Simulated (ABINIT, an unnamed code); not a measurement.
# AlP (F-43m): Raman and infrared activity, part 2 of 3

Which lines does AlP (F-43m) show in Raman and infrared spectra?

ABINIT 10.8.3; DFT LDA, scalar-relativistic, plane waves, HGH norm-conserving pseudopotentials.

So far. Step 2 (Relaxation): The volume changes by -0.6 % from the cell with which this run began. Step 5 (Linear response at Γ): The acoustic modes at Γ come out as far as 1.1 cm⁻¹ from zero, where they should vanish, a small numerical error; the Born charges miss their sum rule by 0.0030 e, which is good. The relaxed cell has a = 5.415 Å (conventional setting).

The database entry behind the starting cell differs from later determinations by our own check (0.1 to 0.3 % short, probably kX units), so it need not match the best structure at ambient conditions.

**6. Zone-centre analysis**

anaddb reads the merged derivatives, imposes the acoustic sum rule and charge neutrality, and adds the LO-TO term along chosen directions.

Input file anaddb.abi:

```
ddb_filepath "gamma_DDB"
output_file "anaddb.abo"
outdata_prefix "anaddb"
asr 1
chneut 1
enunit 2
eivec 1
nph1l 1
qph1l 0.0 0.0 0.0 1.0
dieflag 1
nph2l 3
qph2l 
    1.0 0.0 0.0 0.0
    0.0 0.0 1.0 0.0
    1.0 1.0 1.0 0.0
nlflag 1
ramansr 1
alphon 1
prtmbm 1
```

Input file mrgddb.in:

```
gamma_DDB
merged
3
dfpt_gammao_DS2_DDB
dfpt_gammao_DS3_DDB
gso_DDB
```

Command:

```
$ mrgddb < mrgddb.in > mrgddb.log
$ OMP_NUM_THREADS=1 anaddb anaddb.abi > anaddb.log
```

anaddb.abo, the main output file:

```text
[banners, grids, parts of the stress and lines that vanish by symmetry left out]
-outvars_anaddb: echo values of input variables ----------------------

 Flags :
[...]
Dielectric Tensor and Effective Charges
[...]
Effective charge tensors after
[...]
1          1        0.000000000        0.000000000        0.000000000
[...]
1          2       -0.000000000        0.000000000       -0.062428108
[...]
1          3        0.000000000       -0.062428108        0.000000000
[...]
2          1       -0.000000000       -0.000000000       -0.000000000
[...]
2          2        0.000000000       -0.000000000        0.062428108
[...]
2          3       -0.000000000        0.062428108       -0.000000000
[...]
Phonon wavevector (reduced coordinates) :  0.00000  0.00000  0.00000
 Phonon energies in Hartree :
[...]
Phonon energies in meV     :
-  0.000000E+00  0.000000E+00  0.000000E+00  5.441665E+01  5.441665E+01
-  5.441665E+01
 Phonon frequencies in cm-1    :
-  0.000000E+00  0.000000E+00  0.000000E+00  4.388999E+02  4.388999E+02
-  4.388999E+02
 Phonon frequencies in Thz     :
-  0.000000E+00  0.000000E+00  0.000000E+00  1.315789E+01  1.315789E+01
-  1.315789E+01
 Phonon energies in Kelvin  :
-  0.000000E+00  0.000000E+00  0.000000E+00  6.314790E+02  6.314790E+02
-  6.314790E+02
[...]
-  1  0.00000000E+00  2.39749799E-07  3.07661650E-03
-     0.00000000E+00  0.00000000E+00  0.00000000E+00
-  2  0.00000000E+00  2.39749800E-07  3.07661650E-03
-     0.00000000E+00  0.00000000E+00  0.00000000E+00
[...]
-  1  0.00000000E+00 -3.07661650E-03  2.39749799E-07
-     0.00000000E+00  0.00000000E+00  0.00000000E+00
-  2  0.00000000E+00 -3.07661650E-03  2.39749800E-07
-     0.00000000E+00  0.00000000E+00  0.00000000E+00
[...]
-  1  3.07661651E-03  0.00000000E+00  0.00000000E+00
-     0.00000000E+00  0.00000000E+00  0.00000000E+00
-  2  3.07661651E-03  0.00000000E+00  0.00000000E+00
-     0.00000000E+00  0.00000000E+00  0.00000000E+00
[...]
-  1  1.39363425E-07  1.56645735E-07  3.29637784E-03
-     0.00000000E+00  0.00000000E+00  0.00000000E+00
-  2 -1.21400807E-07 -1.36455591E-07 -2.87150611E-03
-     0.00000000E+00  0.00000000E+00  0.00000000E+00
[...]
-  1  2.17288222E-07  3.29637783E-03 -1.56654921E-07
-     0.00000000E+00  0.00000000E+00  0.00000000E+00
-  2 -1.89281839E-07 -2.87150611E-03  1.36463593E-07
-     0.00000000E+00  0.00000000E+00  0.00000000E+00
[...]
-  1  3.29637783E-03 -2.17294845E-07 -1.39353099E-07
-     0.00000000E+00  0.00000000E+00  0.00000000E+00
-  2 -2.87150611E-03  1.89287608E-07  1.21391811E-07
-     0.00000000E+00  0.00000000E+00  0.00000000E+00
[...]
-     1         -0.000000    -0.000000    -0.000000     0.000000
-     2         -0.000000     0.000000     0.000000     0.000000
-     3         -0.000000    -0.000000    -0.000000     0.000000
-     4          0.000000     0.000000     3.121223     3.121223
-     5          0.000000     3.121223    -0.000000     3.121223
-     6          3.121223     0.000000     0.000000     3.121223
[...]
-   1     Real    0.0000E+00  0.0000E+00  0.0000E+00  0.0000E+00  0.0000E+00  0.0000E+00  0.0000E+00
[...]
-   2     Real    0.0000E+00  0.0000E+00  0.0000E+00  0.0000E+00  0.0000E+00  0.0000E+00  0.0000E+00
[...]
-   3     Real    0.0000E+00  0.0000E+00  0.0000E+00  0.0000E+00  0.0000E+00  0.0000E+00  0.0000E+00
[...]
-   4     Real    0.0000E+00  0.0000E+00  1.8619E-04  0.0000E+00  0.0000E+00  0.0000E+00  1.8619E-04
[...]
-   5     Real    0.0000E+00  1.8619E-04  0.0000E+00  0.0000E+00  0.0000E+00  0.0000E+00  1.8619E-04
[...]
-   6     Real    1.8619E-04  0.0000E+00  0.0000E+00  0.0000E+00  0.0000E+00  0.0000E+00  1.8619E-04
[...]
-        -0.000000000       0.000000000       0.000000000
-         0.000000000      -0.000000000       0.000000000
[...]
Phonon at Gamma, with non-analyticity in the
[...]
Phonon energies in Hartree :
[...]
Phonon energies in meV     :
-  0.000000E+00  0.000000E+00  0.000000E+00  5.441665E+01  5.441665E+01
-  6.113946E+01
 Phonon frequencies in cm-1    :
-  0.000000E+00  0.000000E+00  0.000000E+00  4.388999E+02  4.388999E+02
-  4.931230E+02
 Phonon frequencies in Thz     :
-  0.000000E+00  0.000000E+00  0.000000E+00  1.315789E+01  1.315789E+01
-  1.478346E+01
 Phonon energies in Kelvin  :
-  0.000000E+00  0.000000E+00  0.000000E+00  6.314790E+02  6.314790E+02
-  7.094940E+02
[...]
-  1  0.00000000E+00  2.39731003E-07  3.07661650E-03
[...]
-  2  0.00000000E+00  2.39731004E-07  3.07661650E-03
[...]
Phonon at Gamma, with non-analyticity in the
[...]
Phonon energies in Hartree :
[...]
Phonon energies in meV     :
-  0.000000E+00  0.000000E+00  0.000000E+00  5.441665E+01  5.441665E+01
-  6.113946E+01
 Phonon frequencies in cm-1    :
-  0.000000E+00  0.000000E+00  0.000000E+00  4.388999E+02  4.388999E+02
-  4.931230E+02
 Phonon frequencies in Thz     :
-  0.000000E+00  0.000000E+00  0.000000E+00  1.315789E+01  1.315789E+01
-  1.478346E+01
 Phonon energies in Kelvin  :
-  0.000000E+00  0.000000E+00  0.000000E+00  6.314790E+02  6.314790E+02
-  7.094940E+02
[...]
Phonon at Gamma, with non-analyticity in the
[...]
Phonon energies in Hartree :
[...]
Phonon energies in meV     :
-  0.000000E+00  0.000000E+00  0.000000E+00  5.441665E+01  5.441665E+01
-  6.113946E+01
 Phonon frequencies in cm-1    :
-  0.000000E+00  0.000000E+00  0.000000E+00  4.388999E+02  4.388999E+02
-  4.931230E+02
 Phonon frequencies in Thz     :
-  0.000000E+00  0.000000E+00  0.000000E+00  1.315789E+01  1.315789E+01
-  1.478346E+01
 Phonon energies in Kelvin  :
-  0.000000E+00  0.000000E+00  0.000000E+00  6.314790E+02  6.314790E+02
-  7.094940E+02
[...]
-  1  0.00000000E+00  3.07661638E-03  8.85923337E-07
[...]
-  2  0.00000000E+00  3.07661638E-03  8.85922847E-07
[...]
-  1  3.07661651E-03  0.00000000E+00  0.00000000E+00
[...]
-  2  3.07661651E-03  0.00000000E+00  0.00000000E+00
[...]
-  1  5.24623720E-04  2.02387075E-03 -2.54849447E-03
[...]
-  2 -4.57004716E-04 -1.76301307E-03  2.22001779E-03
[...]
-  1  2.63985629E-03 -1.77426561E-03 -8.65590674E-04
[...]
-  2 -2.29960394E-03  1.54557966E-03  7.54024276E-04
[...]
-         0.000000000      -0.000000000       0.000000000
-         0.000000000       0.000000000      -0.000000000
[...]
-        -0.000000000       0.004872107      -0.003869153
-         0.004872107       0.000000000      -0.001002954
-        -0.003869153      -0.001002954      -0.000000000
[...]
-         0.000000000       0.001654801       0.003391968
-         0.001654801      -0.000000000      -0.005046769
-         0.003391968      -0.005046769      -0.000000000
[...]
Direction                     Dielectric constant
[...]
0.00000   0.00000   1.00000     10.50963069
   1.00000   1.00000   1.00000     10.50963069
-
```

Numbers from this step:

| Property | Result |
| --- | --- |
| mean static dielectric constant | 10.51 |
| highest mode moved by the LO-TO term | 493.1 cm⁻¹ |

No LO-TO term; unit eigenvectors of the mass-weighted matrix, from anaddb's displacements. Modes at Γ, with each element's share of the kinetic energy:

```csv
mode,frequency (cm⁻¹),symmetry,Al %,P %
1,0.0,acoustic,47,53
2,0.0,acoustic,47,53
3,0.0,acoustic,47,53
4,438.9,T2,53,47
5,438.9,T2,53,47
6,438.9,T2,53,47
```

Displacements in mode 5 (438.9 cm⁻¹), the largest set to 1:
```
Al1  0.00  1.00  0.00
P2   0.00 -0.87  0.00
```

Trace of the oscillator strength, degenerate modes summed. Infrared lines, with heights relative to the strongest:

```csv
position (cm⁻¹),lines merged,"IR intensity, relative"
439,3,100
```

From anaddb's Raman susceptibilities, degenerate modes summed; transverse modes, the longitudinal lines of polar modes are not listed. Raman lines, with heights relative to the strongest:

```csv
position (cm⁻¹),lines merged,"Raman activity (Å⁴/amu), powder, relative"
439,3,100
```

Static dielectric tensor (ions relaxed, fixed cell):

```
10.51  0.00  0.00
 0.00 10.51  0.00
 0.00  0.00 10.51
```

Non-linear optical d (pm/V). Tensor:

```csv
field along,xx,yy,zz,yz,xz,xy
x,0,0,0,19.2,0,0
y,0,0,0,0,19.2,0
z,0,0,0,0,0,19.2
```

The rule moves no optical mode by more than 0.1 cm⁻¹.

**7. Sum rules set otherwise (asr 0)**

Without the rule the raw error of the acoustic modes shows.

Changes to anaddb.abi since step 6:

```diff
@@ -3,4 +3,4 @@
 outdata_prefix "anaddb"
-asr 1
-chneut 1
+asr 0
+chneut 0
 enunit 2
```

mrgddb.in is that of step 6.

anaddb.abo, the main output file:

```text
[banners, grids, parts of the stress and lines that vanish by symmetry left out]
-outvars_anaddb: echo values of input variables ----------------------

 Flags :
[...]
Dielectric Tensor and Effective Charges
[...]
Effective charge tensors after
[...]
1          1        0.000000000        0.000000000        0.000000000
[...]
1          2       -0.000000000        0.000000000       -0.062428108
[...]
1          3        0.000000000       -0.062428108        0.000000000
[...]
2          1       -0.000000000       -0.000000000       -0.000000000
[...]
2          2        0.000000000       -0.000000000        0.062428108
[...]
2          3       -0.000000000        0.062428108       -0.000000000
[...]
Phonon wavevector (reduced coordinates) :  0.00000  0.00000  0.00000
 Phonon energies in Hartree :
[...]
Phonon energies in meV     :
-  1.394769E-01  1.394769E-01  1.394770E-01  5.441681E+01  5.441681E+01
-  5.441681E+01
 Phonon frequencies in cm-1    :
-  1.124957E+00  1.124957E+00  1.124957E+00  4.389011E+02  4.389011E+02
-  4.389011E+02
 Phonon frequencies in Thz     :
-  3.372537E-02  3.372537E-02  3.372538E-02  1.315793E+01  1.315793E+01
-  1.315793E+01
 Phonon energies in Kelvin  :
-  1.618563E+00  1.618563E+00  1.618563E+00  6.314808E+02  6.314808E+02
-  6.314808E+02
[...]
-  1  0.00000000E+00  0.00000000E+00  3.07663943E-03
-     0.00000000E+00  0.00000000E+00  0.00000000E+00
-  2  0.00000000E+00  0.00000000E+00  3.07659654E-03
-     0.00000000E+00  0.00000000E+00  0.00000000E+00
[...]
-  1  0.00000000E+00  3.07663943E-03  0.00000000E+00
-     0.00000000E+00  0.00000000E+00  0.00000000E+00
-  2  0.00000000E+00  3.07659654E-03  0.00000000E+00
-     0.00000000E+00  0.00000000E+00  0.00000000E+00
[...]
-  1  3.07663943E-03  0.00000000E+00  0.00000000E+00
-     0.00000000E+00  0.00000000E+00  0.00000000E+00
-  2  3.07659654E-03  0.00000000E+00  0.00000000E+00
-     0.00000000E+00  0.00000000E+00  0.00000000E+00
[...]
-  1  1.77568061E-07  2.23851528E-07  3.29635643E-03
-     0.00000000E+00  0.00000000E+00  0.00000000E+00
-  2 -1.54683385E-07 -1.95001916E-07 -2.87152751E-03
-     0.00000000E+00  0.00000000E+00  0.00000000E+00
[...]
-  1  6.66663798E-07  3.29635637E-03 -2.23887435E-07
-     0.00000000E+00  0.00000000E+00  0.00000000E+00
-  2 -5.80745278E-07 -2.87152745E-03  1.95033196E-07
-     0.00000000E+00  0.00000000E+00  0.00000000E+00
[...]
-  1  3.29635637E-03 -6.66675856E-07 -1.77522785E-07
-     0.00000000E+00  0.00000000E+00  0.00000000E+00
-  2 -2.87152745E-03  5.80755782E-07  1.54643944E-07
-     0.00000000E+00  0.00000000E+00  0.00000000E+00
[...]
-     1          0.000000     0.000000    -0.002066     0.002066
-     2         -0.000000    -0.002066     0.000000     0.002066
-     3         -0.002066     0.000000     0.000000     0.002066
-     4         -0.000000     0.000000     3.121081     3.121081
-     5         -0.000000     3.121081    -0.000000     3.121081
-     6          3.121081    -0.000000     0.000000     3.121081
[...]
-   1     Real    0.0000E+00  0.0000E+00  8.0838E-11  0.0000E+00  0.0000E+00  0.0000E+00  8.0838E-11
[...]
-   2     Real    0.0000E+00  8.0838E-11  0.0000E+00  0.0000E+00  0.0000E+00  0.0000E+00  8.0838E-11
[...]
-   3     Real    8.0838E-11  0.0000E+00  0.0000E+00  0.0000E+00  0.0000E+00  0.0000E+00  8.0838E-11
[...]
-   4     Real    0.0000E+00  0.0000E+00  1.8617E-04  0.0000E+00  0.0000E+00  0.0000E+00  1.8617E-04
[...]
-   5     Real    0.0000E+00  1.8617E-04  0.0000E+00  0.0000E+00  0.0000E+00  0.0000E+00  1.8617E-04
[...]
-   6     Real    1.8617E-04  0.0000E+00  0.0000E+00  0.0000E+00  0.0000E+00  0.0000E+00  1.8617E-04
[...]
-         0.000000000      -0.000000044       0.000000000
-        -0.000000044       0.000000000       0.000000000
[...]
Phonon at Gamma, with non-analyticity in the
[...]
Phonon energies in Hartree :
[...]
Phonon energies in meV     :
-  1.394769E-01  1.394769E-01  1.404316E-01  5.441681E+01  5.441681E+01
-  6.113902E+01
 Phonon frequencies in cm-1    :
-  1.124957E+00  1.124957E+00  1.132657E+00  4.389011E+02  4.389011E+02
-  4.931194E+02
 Phonon frequencies in Thz     :
-  3.372537E-02  3.372537E-02  3.395620E-02  1.315793E+01  1.315793E+01
-  1.478335E+01
 Phonon energies in Kelvin  :
-  1.618563E+00  1.618563E+00  1.629641E+00  6.314808E+02  6.314808E+02
-  7.094888E+02
[...]
-  1  0.00000000E+00  0.00000000E+00  3.07663943E-03
[...]
-  2  0.00000000E+00  0.00000000E+00  3.07659654E-03
[...]
Phonon at Gamma, with non-analyticity in the
[...]
Phonon energies in Hartree :
[...]
Phonon energies in meV     :
-  1.394769E-01  1.394770E-01  1.404315E-01  5.441681E+01  5.441681E+01
-  6.113902E+01
 Phonon frequencies in cm-1    :
-  1.124957E+00  1.124957E+00  1.132657E+00  4.389011E+02  4.389011E+02
-  4.931194E+02
 Phonon frequencies in Thz     :
-  3.372537E-02  3.372538E-02  3.395620E-02  1.315793E+01  1.315793E+01
-  1.478335E+01
 Phonon energies in Kelvin  :
-  1.618563E+00  1.618563E+00  1.629640E+00  6.314808E+02  6.314808E+02
-  7.094888E+02
[...]
Phonon at Gamma, with non-analyticity in the
[...]
Phonon energies in Hartree :
[...]
Phonon energies in meV     :
-  1.394769E-01  1.394769E-01  1.404315E-01  5.441681E+01  5.441681E+01
-  6.113902E+01
 Phonon frequencies in cm-1    :
-  1.124957E+00  1.124957E+00  1.132657E+00  4.389011E+02  4.389011E+02
-  4.931194E+02
 Phonon frequencies in Thz     :
-  3.372537E-02  3.372538E-02  3.395620E-02  1.315793E+01  1.315793E+01
-  1.478335E+01
 Phonon energies in Kelvin  :
-  1.618563E+00  1.618563E+00  1.629640E+00  6.314808E+02  6.314808E+02
-  7.094888E+02
[...]
-  1  2.49363539E-03 -1.50978119E-03 -9.83897101E-04
[...]
-  2  2.49360063E-03 -1.50976014E-03 -9.83883381E-04
[...]
-  1  1.77658020E-03  1.77655320E-03  1.77654420E-03
[...]
-  2  1.77606780E-03  1.77604080E-03  1.77603180E-03
[...]
-  1  5.24526645E-04  2.02392056E-03 -2.54844721E-03
[...]
-  2 -4.56926525E-04 -1.76308105E-03  2.22000758E-03
[...]
-  1  2.63985776E-03 -1.77418228E-03 -8.65675482E-04
[...]
-  2 -2.29963729E-03  1.54552862E-03  7.54108668E-04
[...]
-         0.000000668      -0.000000000       0.000000668
-         0.000000668       0.000000668      -0.000000000
[...]
-        -0.000000000       0.004872048      -0.003869273
-         0.004872048       0.000000000      -0.001002775
-        -0.003869273      -0.001002775      -0.000000000
[...]
-         0.000000000       0.001654974       0.003391831
-         0.001654974      -0.000000000      -0.005046804
-         0.003391831      -0.005046804      -0.000000000
[...]
Direction                     Dielectric constant
[...]
0.00000   0.00000   1.00000     10.50941781
   1.00000   1.00000   1.00000     10.50941781
-
```

Zone-centre frequencies as printed; negative means imaginary. Modes:

```csv
mode,frequency (cm⁻¹)
1,1.12
2,1.12
3,1.12
4,438.9
5,438.9
6,438.9
```

(Part 2 of 3 ends here.)

[Host names and launcher messages were left out of these logs when they were recorded.]

[Logs are printed without paths, hosts, clocks, repeated set-up lines and the standing remarks that a program may print on its own settings, such as how far it seeks lower states.]

[Hosts, paths, dates, database ids (printed as entryN), source tags and the programs' standing remarks are cut or masked in the printed files.]
